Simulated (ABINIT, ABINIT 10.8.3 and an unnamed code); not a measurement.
# Do two plane-wave codes agree on CsCaBr3 (Pm-3m)?

At matched settings, how closely do two programs agree for CsCaBr3 (Pm-3m)?

Method: LDA and many-body steps on it, plane waves, in ABINIT 10.8.3 and the unnamed code.

Most raw output is cut from this account.

### 1. The starting structure

Symmetry: Pm-3m, No. 221, cubic system. Conventional cell: a = 5.709 Å, b = 5.709 Å, c = 5.709 Å, α = 90.00°, β = 90.00°, γ = 90.00°. Cs has 12 Br at 4.04 Å nearest. Nearest to Ca lie 6 Br at 2.85 Å. Nearest to Br lie 2 Ca at 2.85 Å and 4 Cs at 4.04 Å. Farther neighbours and most contacts between anions are not listed.

The cell and positions are those that the Materials Project relaxed with its own functionals (PBE, PBE+U or r2SCAN), kept fixed. Spin-orbit coupling is left out unless a step names it.

### 2. Empty states on the mesh, 2×2×2 mesh, 631 bands

This step: ABINIT 10.8.3; DFT, LDA, plane waves, norm-conserving pseudopotentials.

The sums over transitions need many empty states on a uniform mesh; this step solves for them.

File run.abi:

```
acell 3*1.0 Angstrom
rprim 
  5.708665730000 0.000000000000 0.000000000000
  0.000000000000 5.708665730000 0.000000000000
  0.000000000000 0.000000000000 5.708665730000
ntypat 3
znucl 55 20 35
natom 5
typat 1 2 3 3 3
xred 
  0.000000000000 0.000000000000 0.000000000000
  0.500000000000 0.500000000000 0.500000000000
  0.500000000000 0.000000000000 0.500000000000
  0.000000000000 0.500000000000 0.500000000000
  0.500000000000 0.500000000000 0.000000000000
pp_dirpath "pseudos"
pseudos "Cs.upf, Ca.upf, Br.upf"
ecut 30
ngkpt 2 2 2
nshiftk 1
shiftk 0 0 0
kptopt 1
chksymbreak 0
iscf -2
irdden 1
istwfk *1
nband 631
nbdbuf 56
tolwfr 1e-09
nstep 60
prtvol 0
indata_prefix "in"
outdata_prefix "out"
tmpdata_prefix "tmp"
```

The run is started by

```
$ OMP_NUM_THREADS=1 mpirun -n 4 abinit run.abi > log
```

This step gave:

| Quantity | Value |
| --- | --- |
| gap | 4.079 eV |
| k of the valence top | 0.5, 0.5, 0.5 |
| k of the conduction bottom | 0, 0, 0 |
| least direct gap | 4.333 eV |
| k points computed | 4 |
| lowest point of the top converged band, above the valence top | 113.8924 eV |

On this mesh the gap is 4.079 eV.

The density comes from a self-consistent run that is not shown.

### 3. Screening, 2×2×2 mesh, 246 bands, screening to 141.5 eV

The RPA dielectric matrix is built and inverted for each q.

This step: RPA screening on LDA, plane waves, norm-conserving pseudopotentials.

run.abi: that of step 2 with these lines changed.

```diff
@@ -23,10 +23,11 @@
 chksymbreak 0
-iscf -2
-irdden 1
 istwfk *1
-nband 631
-nbdbuf 56
-tolwfr 1e-09
-nstep 60
-prtvol 0
+occopt 1
+irdwfk 1
+optdriver 3
+nband 246
+ecuteps 5.2
+inclvkb 2
+awtr 1
+symchi 1
 indata_prefix "in"
```

Numbers from this step:

```yaml
eps_infinity_with_local_fields_on_this_mesh_along_the_program_s_q_direction: 3.203
the_same_without_local_fields: 3.781
plasma_frequency: 17.22 eV
plane_waves_in_the_screening_matrix: 739
```

Local fields lower ε∞ by 15 %. On a Γ-centred mesh this coarse the value itself is usually too large, while a short band sum pulls it down.

### 4. ABINIT, norm-conserving, Godby-Needs plasmon pole

The self-energy is evaluated for the states that the input lists, and the levels follow from it, in one-shot runs by the linearised quasiparticle equation.

This step: G0W0 on LDA, plane waves, norm-conserving pseudopotentials.

run.abi: that of step 3 with these lines changed.

```diff
@@ -26,8 +26,17 @@
 irdwfk 1
-optdriver 3
+optdriver 4
 nband 246
+gwcalctyp 0
+ecutsigx 30
+symsigma 1
+nkptgw 2
+kptgw 
+  0.5000000000 0.5000000000 0.5000000000
+  0.0000000000 0.0000000000 0.0000000000
+bdgw 
+  18 23
+  18 24
 ecuteps 5.2
-inclvkb 2
-awtr 1
-symchi 1
+irdscr 1
+ppmodel 1
 indata_prefix "in"
```

This step gave:

```
G0W0 gap on the points computed              : 6.328 eV
starting gap on the mesh                     : 4.079 eV
k of the valence top                         : 0.5, 0.5, 0.5
k of the conduction bottom                   : 0, 0, 0
Z at the valence top                         : 0.801
Z at the conduction bottom                   : 0.85
least direct G0W0 gap on the computed points : 6.582 eV
```

The gap on the mesh goes from 4.08 eV to 6.33 eV, a correction of +2.25 eV.

### 5. Screening, 2×2×2 mesh, 246 bands, screening to 141.5 eV

This step: RPA screening on LDA, plane waves, norm-conserving pseudopotentials.

run.abi: that of step 4 with these lines changed.

```diff
@@ -26,17 +26,14 @@
 irdwfk 1
-optdriver 4
+optdriver 3
 nband 246
-gwcalctyp 0
-ecutsigx 30
-symsigma 1
-nkptgw 2
-kptgw 
-  0.5000000000 0.5000000000 0.5000000000
-  0.0000000000 0.0000000000 0.0000000000
-bdgw 
-  18 23
-  18 24
 ecuteps 5.2
-irdscr 1
-ppmodel 1
+inclvkb 2
+awtr 1
+symchi 1
+gwcalctyp 2
+nfreqre 16
+freqremax 40 eV
+nfreqim 8
+spmeth 1
+nomegasf 120
 indata_prefix "in"
```

This step gave:

```
ε∞ with local fields, on this mesh, along the program's q direction : 3.229
the same without local fields                                       : 3.810
plasma frequency                                                    : 17.22 eV
plane waves in the screening matrix                                 : 739
```

### 6. ABINIT, norm-conserving, contour deformation

This step: G0W0 on LDA, plane waves, norm-conserving pseudopotentials.

run.abi: that of step 5 with these lines changed.

```diff
@@ -26,14 +26,16 @@
 irdwfk 1
-optdriver 3
+optdriver 4
 nband 246
+gwcalctyp 2
+ecutsigx 30
+symsigma 1
+nkptgw 2
+kptgw 
+  0.5000000000 0.5000000000 0.5000000000
+  0.0000000000 0.0000000000 0.0000000000
+bdgw 
+  18 23
+  18 24
 ecuteps 5.2
-inclvkb 2
-awtr 1
-symchi 1
-gwcalctyp 2
-nfreqre 16
-freqremax 40 eV
-nfreqim 8
-spmeth 1
-nomegasf 120
+irdscr 1
 indata_prefix "in"
```

This step gave:

* G0W0 gap on the points computed: 6.28 eV
* starting gap on the mesh: 4.079 eV
* k of the valence top: 0.5, 0.5, 0.5
* k of the conduction bottom: 0, 0, 0
* Z at the valence top: 0.782
* Z at the conduction bottom: 0.838
* least direct G0W0 gap on the computed points: 6.539 eV

Against G0W0 in ABINIT (2×2×2 mesh, 246 bands, screening to 141.5 eV, Godby-Needs plasmon pole), the gap moves by −0.048 eV.

### 7. The unnamed code, norm-conserving, Godby-Needs plasmon pole

This step: unnamed code; G0W0 on LDA, plane waves, norm-conserving pseudopotentials.

Now the one-shot GW correction: screening in the RPA, then the self-energy of the levels asked for.

File input.yaml:

```yaml
crystal:
  lattice:
    - [5.70866573, 0.0, 0.0]
    - [0.0, 5.70866573, 0.0]
    - [0.0, 0.0, 5.70866573]
  atoms:
    - { symbol: Cs, position: [0.0, 0.0, 0.0] }
    - { symbol: Ca, position: [0.5, 0.5, 0.5] }
    - { symbol: Br, position: [0.5, 0.0, 0.5] }
    - { symbol: Br, position: [0.0, 0.5, 0.5] }
    - { symbol: Br, position: [0.5, 0.5, 0.0] }
kpoints:
  mp_grid: { grid: [2, 2, 2] }
hamiltonian:
  xc: lda
  pseudopotentials: { kind: nc, accuracy: standard }
scf:
  occupations: { method: fixed }
gw:
  n_empty_bands: 226
  ecut_chi: 141.5
  qp_bands: [v2, c2]
  qp_kpoints: [[0.5, 0.5, 0.5], [0.0, 0.0, 0.0]]
  screening: { model: godby_needs }
  pair_densities: pseudo
  plasmon_pole_fit_frequency: 17.2181
basis:
  ecutwfc: 816.34
```

The run is started by

```
$ dft run input.yaml --threads 4 --pin off --max-ram 14745MiB --backend cpu --events-out ev --progress --plain --runs-dir out
```

The job ended after 24 s (4 threads; peak memory 1.7 GiB; 92 s of CPU time).

This step gave:

```yaml
g0w0_gap_on_the_points_computed: 6.361 eV
starting_gap_on_the_mesh: 4.067 eV
z_at_the_valence_top: 0.7955
z_at_the_conduction_bottom: 0.8448
k_of_the_valence_top: -0.5, -0.5, -0.5
k_of_the_conduction_bottom: 0, 0, 0
gap_by_the_linearised_equation: 6.383 eV
```

Against G0W0 in ABINIT (2×2×2 mesh, 246 bands, screening to 141.5 eV, Godby-Needs plasmon pole), the gap moves by +0.033 eV.

### 8. The unnamed code, PAW, contour deformation

This step: G0W0 on LDA, plane waves, PAW.

input.yaml, the sections that differ from step 7:

```yaml
hamiltonian:
  xc: lda
gw:
  n_empty_bands: 226
  ecut_chi: 141.5
  qp_bands: [v2, c2]
  qp_kpoints: [[0.5, 0.5, 0.5], [0.0, 0.0, 0.0]]
  screening: { model: contour_deformation }
# crystal, kpoints, scf: as in step 7
# basis: removed
```

Wall time 15 s (4 threads); peak memory 0.96 GiB.

This step gave:

```
G0W0 gap on the points computed : 6.247 eV
starting gap on the mesh        : 4.067 eV
Z at the valence top            : 0.7823
Z at the conduction bottom      : 0.8368
k of the valence top            : -0.5, -0.5, -0.5
k of the conduction bottom      : 0, 0, 0
gap by the linearised equation  : 6.279 eV
```

Against G0W0 in ABINIT (2×2×2 mesh, 246 bands, screening to 141.5 eV, contour deformation), the gap moves by −0.033 eV.

### 9. The unnamed code, norm-conserving, contour deformation

This step: G0W0 on LDA, plane waves, norm-conserving pseudopotentials.

input.yaml: that of step 8 with these lines changed.

```diff
@@ -15,2 +15,3 @@
   xc: lda
+  pseudopotentials: { kind: nc, accuracy: standard }
 scf:
@@ -23 +24,4 @@
   screening: { model: contour_deformation }
+  pair_densities: pseudo
+basis:
+  ecutwfc: 816.34
```

Elapsed: 25 s, on 4 threads; peak memory 1.7 GiB.

This step gave:

```
G0W0 gap on the points computed : 6.337 eV
starting gap on the mesh        : 4.067 eV
k of the valence top            : -0.5, -0.5, -0.5
k of the conduction bottom      : 0, 0, 0
gap by the linearised equation  : 6.375 eV
```

Against G0W0 in ABINIT (2×2×2 mesh, 246 bands, screening to 141.5 eV, contour deformation), the gap moves by +0.057 eV.

### 10. The runs together

Times are wall times on the hardware named with each run, good to a factor of about two.

```
                                              run   mesh  bands  screening cutoff (eV)  DFT gap (eV)  gap on the mesh (eV)  direct (eV)  ε∞ used     time
ABINIT, norm-conserving, Godby-Needs plasmon pole  2×2×2    246                  141.5         4.079                 6.328        6.582     3.20        -
     ABINIT, norm-conserving, contour deformation  2×2×2    246                  141.5         4.079                 6.280        6.539     3.23        -
unnamed code, norm-conserving, Godby-Needs plasmon pole  2×2×2    246                  141.5         4.067                 6.361            -     3.18     24 s
                unnamed, PAW, contour deformation  2×2×2    246                  141.5         4.067                 6.247            -     3.17     15 s
    unnamed, norm-conserving, contour deformation  2×2×2    246                  141.5         4.067                 6.337            -     3.18     25 s
```

### 11. Summary of results

* ABINIT, norm-conserving, Godby-Needs plasmon pole: 6.328 eV
* ABINIT, norm-conserving, contour deformation: 6.280 eV
* the unnamed code, norm-conserving, Godby-Needs plasmon pole: 6.361 eV
* the unnamed code, PAW, contour deformation: 6.247 eV
* the unnamed code, norm-conserving, contour deformation: 6.337 eV
* known limits: not at the basis limit; no spin-orbit coupling; coarse k mesh

What this shows: unnamed code, norm-conserving, Godby-Needs plasmon pole lies +0.033 eV from ABINIT, norm-conserving, Godby-Needs plasmon pole; the starts differ by −0.012 eV and the shifts by +0.045 eV. The unnamed code solves the quasiparticle equation for its root while ABINIT linearises it; linearised, the unnamed code gives 6.382 eV, +0.054 eV from ABINIT. The unnamed code, PAW, contour deformation lies −0.033 eV from ABINIT, norm-conserving, contour deformation; the starts differ by −0.012 eV and the shifts by −0.021 eV. The unnamed code solves the quasiparticle equation for its root while ABINIT linearises it; linearised, the unnamed code gives 6.279 eV, −0.001 eV from ABINIT. The unnamed code, norm-conserving, contour deformation lies +0.057 eV from ABINIT, norm-conserving, contour deformation; the starts differ by −0.012 eV and the shifts by +0.069 eV. The unnamed code solves the quasiparticle equation for its root while ABINIT linearises it; linearised, the unnamed code gives 6.375 eV, +0.095 eV from ABINIT. Rows with PAW differ in potentials and in the treatment of core-valence exchange; only pairs with norm-conserving files and the same frequency model test the programs themselves. The unnamed code builds its density on the GW mesh itself and its time holds the whole chain; ABINIT read a density from a denser mesh. Bands and cutoff are finite, so the gap is not at the basis limit. The miss can reach some tenths of an eV and take either sign; the mesh is an error of its own. In the G0W0 runs levels were corrected at 2 k points alone, so a gap called «on the mesh» is the least over those, and an edge elsewhere would be missed. The 2×2×2 mesh is coarse for this cell (its supercell is 11 Å along the shortest edge). The RPA ε∞ on it, from the LDA start, is 3.18; such meshes misread the long-range screening, most where the gap is narrow. This is the ideal cubic cell; many perovskites, halides above all, are cubic only on average, and local tilts or off-centring can widen the gap. The many-body steps are scalar-relativistic: spin-orbit coupling is not in them.

[Paths, hosts, dates, memory and timing lines, banners, echoed tables and standing remarks are left out of the program output.]

[Logs are printed without paths, hosts, clocks, repeated set-up lines and the standing remarks that a program may print on its own settings, such as how far it seeks lower states.]

[Runs of the session that timed out or met a known fault of the program may be left out.]

[Hosts, paths, dates, database ids (printed as entryN), source tags and the programs' standing remarks are cut or masked in the printed files.]

[G0W0 gaps are taken among the corrected bands and points alone; a level outside them can change the order at an edge.]

[Where the unnamed code stands beside ABINIT at settings called matched, ABINIT's density can come from a denser mesh and the files from another edition; pairs whose starting gaps differed by over 0.03 eV were left out, so agreement reads better than it is.]
